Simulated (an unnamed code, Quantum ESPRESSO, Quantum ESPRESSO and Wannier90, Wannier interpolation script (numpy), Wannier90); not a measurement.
## Berry curvature and Hall response of FeNi

Wanted: a Wannier model of FeNi with spin–orbit coupling, checked against the run, and its Hall response.

Calculated with Quantum ESPRESSO and Wannier90; PBE, plane waves, spinors with spin–orbit coupling; Wannier interpolation.

**1. Starting point**

It takes space group P4/mmm (No. 123, tetragonal). Conventional cell: a = 2.533 Å, b = 2.533 Å, c = 3.582 Å, α = 90.00°, β = 90.00°, γ = 90.00°. Fe has 8 Ni at 2.53 Å and 4 Fe at 2.53 Å nearest. Ni has 8 Fe at 2.53 Å and 4 Ni at 2.53 Å nearest. Farther neighbours are not listed.

The cell is taken from the Crystallography Open Database. 

**2. The state with spin–orbit coupling**

Without spin–orbit coupling the anomalous Hall conductivity of a collinear magnet vanishes, so the run uses two-component states. It also sets the energy scale for the windows of the Wannier step. With the coupling on, the direction of the moments lowers the symmetry and decides which components may be finite.

Starting order: parallel moments, majority spin along (0.00, 0.00, 1.00).

File scf.in:

```
&control
  calculation = 'scf', prefix = 'w', outdir = './tmp', pseudo_dir = './pseudo'
/
&system
  ibrav = 0, nat = 2, ntyp = 2
  ecutwfc = 66
  occupations = 'smearing', smearing = 'fd', degauss = 0.003675
  nbnd = 55
  noncolin = .true., lspinorb = .true.
  starting_magnetization(1) = 0.262, angle1(1) = 0.0000, angle2(1) = 0.0000
  starting_magnetization(2) = 0.083, angle1(2) = 0.0000, angle2(2) = 0.0000
/
&electrons
  conv_thr = 1e-09, mixing_beta = 0.4, mixing_mode = 'plain', electron_maxstep = 100
/
CELL_PARAMETERS angstrom
 2.53300000 0.00000000 0.00000000
 0.00000000 2.53300000 0.00000000
 0.00000000 0.00000000 3.58200000
ATOMIC_SPECIES
 Fe 1.0 Fe.upf
 Ni 1.0 Ni.upf
ATOMIC_POSITIONS crystal
 Fe 0.00000000 0.00000000 0.00000000
 Ni 0.50000000 0.50000000 0.50000000
K_POINTS automatic
 10 10 8 0 0 0
```

Command:

```console
> OMP_NUM_THREADS=1 mpirun -n 2 pw.x -nk 2 -in scf.in > scf.out
```

What it wrote:

```text
[excerpt: banner, timings and solver notes left out]
Program PWSCF v.7.5 starts
     bravais-lattice index     =            0
     lattice parameter (alat)  =       4.7867  a.u.
     unit-cell volume          =     155.0931 (a.u.)^3
     number of atoms/cell      =            2
     number of atomic types    =            2
     number of electrons       =        34.00
     number of Kohn-Sham states=           55
     kinetic-energy cutoff     =      66.0000  Ry
     charge density cutoff     =     264.0000  Ry
     scf convergence threshold =      1.0E-09
     mixing beta               =       0.4000
     number of iterations used =            8  plain     mixing
     Exchange-correlation= PBE
                           (   1   4   3   4   0   0   0)
     Noncollinear calculation with spin-orbit
     celldm(1)=   4.786676  celldm(2)=   0.000000  celldm(3)=   0.000000
     celldm(4)=   0.000000  celldm(5)=   0.000000  celldm(6)=   0.000000
     crystal axes: (cart. coord. in units of alat)
               a(1) = (   1.000000   0.000000   0.000000 )
               a(2) = (   0.000000   1.000000   0.000000 )
               a(3) = (   0.000000   0.000000   1.414133 )
     reciprocal axes: (cart. coord. in units 2 pi/alat)
               b(1) = (  1.000000  0.000000  0.000000 )
               b(2) = (  0.000000  1.000000  0.000000 )
               b(3) = (  0.000000  0.000000  0.707147 )
     PseudoPot. # 1 for Fe read from file:
     ./pseudo/Fe.upf
     Pseudo is Norm-conserving + core correction, Zval = 16.0
     Generated using ONCVPSP code by D. R. Hamann
     PseudoPot. # 2 for Ni read from file:
     ./pseudo/Ni.upf
     Pseudo is Norm-conserving + core correction, Zval = 18.0
     Generated using ONCVPSP code by D. R. Hamann
     atomic species   valence    mass     pseudopotential
     Fe               16.00     1.00000     Fe( 1.00)
     Ni               18.00     1.00000     Ni( 1.00)
     16 Sym. Ops., with inversion, found
   Cartesian axes
     site n.     atom                  positions (alat units)
         1        Fe     tau(   1) = (   0.0000000   0.0000000   0.0000000  )
         2        Ni     tau(   2) = (   0.5000000   0.5000000   0.7070667  )
     number of k points=   105  Fermi-Dirac smearing, width (Ry)=  0.0037
     Number of k-points >= 100: set verbosity='high' to print them.
     Dense  grid:    11259 G-vectors     FFT dimensions: (  25,  25,  36)
     Estimated max dynamical RAM per process >     165.09 MB
[... cut ...]
     estimated scf accuracy    <       0.00000001 Ry
     total magnetization       =    -0.00    -0.00     3.38 Bohr mag/cell
     absolute magnetization    =     3.71 Bohr mag/cell
     iteration # 12     ecut=    66.00 Ry     beta= 0.40
 ==============================================================================
     atom number    1 relative position :    0.0000   0.0000   0.0000
     charge :    14.485653  (integrated on a sphere of radius 0.412)
     magnetization :          0.000000    0.000000    2.784143
     magnetization/charge:    0.000000    0.000000    0.192200
     polar coord.: r, theta, phi [deg] :     2.784143    0.000000  360.000000
 ==============================================================================
 ==============================================================================
     atom number    2 relative position :    0.5000   0.5000   0.7071
     charge :    16.819651  (integrated on a sphere of radius 0.412)
     magnetization :          0.000000    0.000000    0.696301
     magnetization/charge:    0.000000    0.000000    0.041398
     polar coord.: r, theta, phi [deg] :     0.696301    0.000000  360.000000
 ==============================================================================
     End of self-consistent calculation
     Number of k-points >= 100: set verbosity='high' to print the bands.
     the Fermi energy is    18.0711 ev
!    total energy              =    -586.00882239 Ry
     estimated scf accuracy    <          3.9E-10 Ry
     smearing contrib. (-TS)   =      -0.00069053 Ry
     internal energy E=F+TS    =    -586.00813185 Ry
     The total energy is F=E-TS. E is the sum of the following terms:
     one-electron contribution =    -273.15220820 Ry
     hartree contribution      =     157.62973642 Ry
     xc contribution           =     -78.33612856 Ry
     ewald contribution        =    -392.14953151 Ry
     total magnetization       =     0.00    -0.00     3.38 Bohr mag/cell
     absolute magnetization    =     3.71 Bohr mag/cell
     convergence has been achieved in  12 iterations
     XML data file, charge density, pseudopotentials, collected wavefunctions
     Called by init_run:
     Called by electrons:
     Called by c_bands:
     Called by *egterg:
     Called by h_psi:
                                        0.00s GPU  (    2178 calls)
     General routines
     Parallel routines
=------------------------------------------------------------------------------=
   JOB DONE.
=------------------------------------------------------------------------------=
=------------------------------------------------------------------------------=
   JOB DONE.
=------------------------------------------------------------------------------=
```

The job ended after 3.6 min (2 MPI ranks of Arm Neoverse N1, shared host; 7.3 min of CPU time).

Numbers from this step:

| Property | Result |
| --- | --- |
| Fermi energy | 18.07 eV |
| magnetization | 0, 0, 3.38 μB |
| absolute magnetization | 3.71 μB |

Spin moment in the sphere by atom:

```csv
atom,x (μB),y (μB),z (μB),size
Fe1,0.00,0.00,2.78,2.78
Ni2,0.00,0.00,0.70,0.70
```

The run ends ferromagnetic, in the typed pattern.

**3. Reference path**

A path that lies mostly off the mesh serves as the test of the interpolation.

File bands.in:

```
&control
  calculation = 'bands', prefix = 'w', outdir = './tmp', pseudo_dir = './pseudo', verbosity = 'low'
/
&system
  ibrav = 0, nat = 2, ntyp = 2
  ecutwfc = 66
  occupations = 'smearing', smearing = 'fd', degauss = 0.003675
  nbnd = 55
  noncolin = .true., lspinorb = .true.
  starting_magnetization(1) = 0.262, angle1(1) = 0.0000, angle2(1) = 0.0000
  starting_magnetization(2) = 0.083, angle1(2) = 0.0000, angle2(2) = 0.0000
/
&electrons
  conv_thr = 1e-09, mixing_beta = 0.4, mixing_mode = 'plain', electron_maxstep = 100, diago_full_acc = .true.
/
CELL_PARAMETERS angstrom
 2.53300000 0.00000000 0.00000000
 0.00000000 2.53300000 0.00000000
 0.00000000 0.00000000 3.58200000
ATOMIC_SPECIES
 Fe 1.0 Fe.upf
 Ni 1.0 Ni.upf
ATOMIC_POSITIONS crystal
 Fe 0.00000000 0.00000000 0.00000000
 Ni 0.50000000 0.50000000 0.50000000
K_POINTS crystal_b
6
 0.00000000 0.00000000 0.00000000 10
 0.00000000 0.50000000 0.00000000 10
 0.50000000 0.50000000 0.00000000 10
 0.00000000 0.00000000 0.00000000 10
 0.00000000 0.00000000 0.50000000 10
 0.00000000 0.50000000 0.50000000 10
```

Command:

```console
> OMP_NUM_THREADS=1 mpirun -n 2 pw.x -nk 2 -in bands.in > bands.out
```

What it wrote:

```text
[excerpt: banner, timings and solver notes left out]
[banner, memory and clock lines left out]
     bravais-lattice index     =            0
     lattice parameter (alat)  =       4.7867  a.u.
     unit-cell volume          =     155.0931 (a.u.)^3
     number of atoms/cell      =            2
     number of atomic types    =            2
     number of electrons       =        34.00
     number of Kohn-Sham states=           55
     kinetic-energy cutoff     =      66.0000  Ry
     charge density cutoff     =     264.0000  Ry
     Exchange-correlation= PBE
[...]
-86.0682 -85.2584 -70.6435 -67.6379 -47.5622 -47.3004 -45.5842 -45.2263
   -44.9484 -44.7054 -37.3458 -37.0545 -36.1624 -33.9391 -33.4885 -33.0557
    12.7908  13.1899  13.9152  14.0025  15.0876  15.2271  15.4000  15.4865
    16.5162  16.6293  16.8685  17.1249  17.2211  17.2423  17.2985  17.6171
    17.6331  17.6836  17.7296  17.7410  18.6386  19.6108  19.7629  19.9899
    23.4727  23.9773  24.6971  25.1832  38.5938  38.7618  38.8631  39.0116
    41.1170  41.1678  41.3810  41.5935  42.2262  42.3647  42.7129
     XML data file, pseudopotentials, collected wavefunctions
                                        0.00s GPU  (    1000 calls)
                                        0.00s GPU  (    1000 calls)
```

Elapsed: 58 s, on 2 MPI ranks; 1.9 min of CPU time.

**4. States on the Wannier mesh**

This interface needs every point of a uniform mesh, without symmetry, and many empty states for the outer window.

File nscf.in:

```
&control
  calculation = 'nscf', prefix = 'w', outdir = './tmp', pseudo_dir = './pseudo', verbosity = 'low'
/
&system
  ibrav = 0, nat = 2, ntyp = 2
  ecutwfc = 66
  occupations = 'smearing', smearing = 'fd', degauss = 0.003675
  nbnd = 90
  noncolin = .true., lspinorb = .true.
  starting_magnetization(1) = 0.262, angle1(1) = 0.0000, angle2(1) = 0.0000
  starting_magnetization(2) = 0.083, angle1(2) = 0.0000, angle2(2) = 0.0000
  nosym = .true., noinv = .true.
/
&electrons
  conv_thr = 1e-09, mixing_beta = 0.4, mixing_mode = 'plain', electron_maxstep = 100, diago_full_acc = .true.
/
CELL_PARAMETERS angstrom
 2.53300000 0.00000000 0.00000000
 0.00000000 2.53300000 0.00000000
 0.00000000 0.00000000 3.58200000
ATOMIC_SPECIES
 Fe 1.0 Fe.upf
 Ni 1.0 Ni.upf
ATOMIC_POSITIONS crystal
 Fe 0.00000000 0.00000000 0.00000000
 Ni 0.50000000 0.50000000 0.50000000
K_POINTS crystal
100
 0.0000000000 0.0000000000 0.0000000000 0.01000000
 0.0000000000 0.0000000000 0.2500000000 0.01000000
 0.0000000000 0.0000000000 0.5000000000 0.01000000
 ... (the rest of the uniform mesh)
```

Command:

```console
> OMP_NUM_THREADS=1 mpirun -n 2 pw.x -nk 2 -in nscf.in > nscf.out
```

What it wrote:

```text
[excerpt: banner, timings and solver notes left out]
[banner, memory and clock lines left out]
     bravais-lattice index     =            0
     lattice parameter (alat)  =       4.7867  a.u.
     unit-cell volume          =     155.0931 (a.u.)^3
     number of atoms/cell      =            2
     number of atomic types    =            2
     number of electrons       =        34.00
     number of Kohn-Sham states=           90
     kinetic-energy cutoff     =      66.0000  Ry
     charge density cutoff     =     264.0000  Ry
[...]
new r_m :   0.4125 (alat units)  1.9744 (a.u.) for type    2
     The potential is recalculated from file :
     ./tmp/w.save/charge-density
     Starting wfcs are   40 randomized atomic wfcs +   50 random wfcs
     Band Structure Calculation
     End of band structure calculation
     Number of k-points >= 100: set verbosity='high' to print the bands.
     the Fermi energy is    18.0878 ev
     (compare with:    18.0711 eV, computed in scf)
     XML data file, pseudopotentials, collected wavefunctions
                                        0.00s GPU  (    1787 calls)
                                        0.00s GPU  (    1787 calls)
```

Run time: 4 min. Hardware: 2 MPI ranks; 8 min of CPU time.

**5. The interface to Wannier90**

Overlaps between neighbouring points give spreads and the position operator; the spin matrices serve the spin current.

File pw2wan.in:

```
&inputpp
  outdir = './tmp', prefix = 'w', seedname = 'w'
  write_mmn = .true., write_amn = .true., write_spn = .true., spn_formatted = .true.
/
```

Command:

```console
> OMP_NUM_THREADS=1 mpirun -n 2 pw2wannier90.x -in pw2wan.in > pw2wannier90.out
```

What it wrote:

```text
[excerpt: banner, timings and solver notes left out]
[banner, memory and clock lines left out]
     Reading nscf_save data
     ./tmp/w.save/
     IMPORTANT: XC functional enforced from input :
     Exchange-correlation= PBE
                           (   1   4   3   4   0   0   0)
     Any further DFT definition will be discarded
     Please, verify this is what you really want
     Reading collected, re-writing distributed wavefunctions
      Spin CASE ( non-collinear )
  Wannier mode is: standalone
  -----------------
  *** Reading nnkp
  -----------------
[...]
0.000000    0.000000    0.000000  1  1  1    1.000000
[... cut ...]
  *** Compute  A projections
  Number of local k points =      100
  AMN calculated
  ---------------
  *** Compute  M
  ---------------
  Number of local k points =      100
  MMN calculated
  ------------------
  *** Compute  Spin
  ------------------
  Number of local k points =      100
  SPIN calculated
  *** Orbital terms are not computed
  *** SHC terms are not computed
  ----------------
  *** Write bands
  ----------------
  *** Plot info is not printed
  *** Parity info is not printed
  ------------
  *** Stop pp
  ------------
     Internal routines:
     Internal routines:
```

Run time: 59 s. Hardware: 2 MPI ranks.

**6. Wannier90**

The subspace is chosen for smoothness across the zone with the frozen states kept; with no localisation steps the functions are the projections of the trial orbitals on that subspace.

File w.win:

```
num_wann = 36
num_bands = 74
exclude_bands = 1-16
dis_win_max = 70.14
dis_froz_max = 21.07
dis_num_iter = 40
dis_conv_tol = 1e-7
dis_mix_ratio = 0.8
num_iter = 0
conv_tol = 1e-6
conv_window = 4
num_print_cycles = 50
guiding_centres = true
spinors = true
spn_formatted = true
write_u_matrices = true
begin projections
f=0.000000,0.000000,0.000000:s;p;d
f=0.500000,0.500000,0.500000:s;p;d
end projections
begin unit_cell_cart
ang
 2.53300000 0.00000000 0.00000000
 0.00000000 2.53300000 0.00000000
 0.00000000 0.00000000 3.58200000
end unit_cell_cart
begin atoms_frac
Fe 0.00000000 0.00000000 0.00000000
Ni 0.50000000 0.50000000 0.50000000
end atoms_frac
mp_grid = 5 5 4
begin kpoints
 0.0000000000 0.0000000000 0.0000000000
 0.0000000000 0.0000000000 0.2500000000
 0.0000000000 0.0000000000 0.5000000000
 ... (the rest of the uniform mesh)
end kpoints
```

Command:

```console
> OMP_NUM_THREADS=1 mpirun -n 2 wannier90.x w > wannier90.out
```

What it wrote:

```text
[excerpt: banners, tables of k-points and intermediate centres left out]
                                    SYSTEM
                                    ------
                              Lattice Vectors (Ang)
                    a_1     2.533000   0.000000   0.000000
                    a_2     0.000000   2.533000   0.000000
                    a_3     0.000000   0.000000   3.582000
                   Unit Cell Volume:      22.98243  (Ang^3)
                        Reciprocal-Space Vectors (Ang^-1)
                    b_1     2.480531   0.000000   0.000000
                    b_2     0.000000   2.480531   0.000000
                    b_3     0.000000   0.000000   1.754100
 *----------------------------------------------------------------------------*
 |   Site       Fractional Coordinate          Cartesian Coordinate (Ang)     |
 +----------------------------------------------------------------------------+
 | fe   1   0.00000   0.00000   0.00000   |    0.00000   0.00000   0.00000    |
 | ni   1   0.50000   0.50000   0.50000   |    1.26650   1.26650   1.79100    |
 *----------------------------------------------------------------------------*
                                ------------
                                K-POINT GRID
[... cut ...]
  WF centre and spread   18  (  0.000000, -0.000000, -0.000000 )     0.58352861
  WF centre and spread   19  (  1.266500,  1.266500,  1.791000 )     1.50788105
  WF centre and spread   20  (  1.266500,  1.266500,  1.791000 )     1.47946418
  WF centre and spread   21  (  1.266500,  1.266500,  1.791000 )     1.45796052
  WF centre and spread   22  (  1.266500,  1.266500,  1.791000 )     1.43585284
  WF centre and spread   23  (  1.266500,  1.266500,  1.791000 )     1.42306785
  WF centre and spread   24  (  1.266500,  1.266500,  1.791000 )     1.41662949
  WF centre and spread   25  (  1.266500,  1.266500,  1.791000 )     1.42306785
  WF centre and spread   26  (  1.266500,  1.266500,  1.791000 )     1.41662949
  WF centre and spread   27  (  1.266500,  1.266500,  1.791000 )     0.47819991
  WF centre and spread   28  (  1.266500,  1.266500,  1.791000 )     0.49122247
  WF centre and spread   29  (  1.266500,  1.266500,  1.791000 )     0.48283714
  WF centre and spread   30  (  1.266500,  1.266500,  1.791000 )     0.49350378
  WF centre and spread   31  (  1.266500,  1.266500,  1.791000 )     0.48283714
  WF centre and spread   32  (  1.266500,  1.266500,  1.791000 )     0.49350378
  WF centre and spread   33  (  1.266500,  1.266500,  1.791000 )     0.47270342
  WF centre and spread   34  (  1.266500,  1.266500,  1.791000 )     0.48468668
  WF centre and spread   35  (  1.266500,  1.266500,  1.791000 )     0.48270472
  WF centre and spread   36  (  1.266500,  1.266500,  1.791000 )     0.49413190
  Sum of centres and spreads ( 22.797000, 22.797000, 32.238000 )    34.28983295
         Spreads (Ang^2)       Omega I      =    18.643114506
        ================       Omega D      =     0.000011867
                               Omega OD     =    15.646706576
    Final Spread (Ang^2)       Omega Total  =    34.289832949
 Writing checkpoint file w.chk... done
 *---------------------------------------------------------------------------*
 |                               PLOTTING                                    |
 *---------------------------------------------------------------------------*
 *===========================================================================*
 *===========================================================================*
 All done: wannier90 exiting
```

Wannier90's subspace iteration was stopped at its cap, which is common practice; the check of the interpolation is the first test of the model.

Read from the output:

```yaml
gauge_invariant_spread: 18.64 Å²
diagonal_spread: 1.19e-5 Å²
off_diagonal_spread: 15.65 Å²
total_spread: 34.29 Å²
```

[end of part 1 of 3]

[Logs and program files are shortened in this print: banners, set-up blocks, solver, clock and traceback lines can be left out without a mark of their own.]

[Logs are printed without paths, hosts, clocks, repeated set-up lines and the standing remarks that a program may print on its own settings, such as how far it seeks lower states.]

[Hosts, paths, dates, database ids (printed as entryN), source tags and the programs' standing remarks are cut or masked in the printed files.]

[Where a cell is said to come from a database of computed structures, the database is the Materials Project.]

[Lattice constants of own cells that a recipe calls measured were typed without a cited source.]
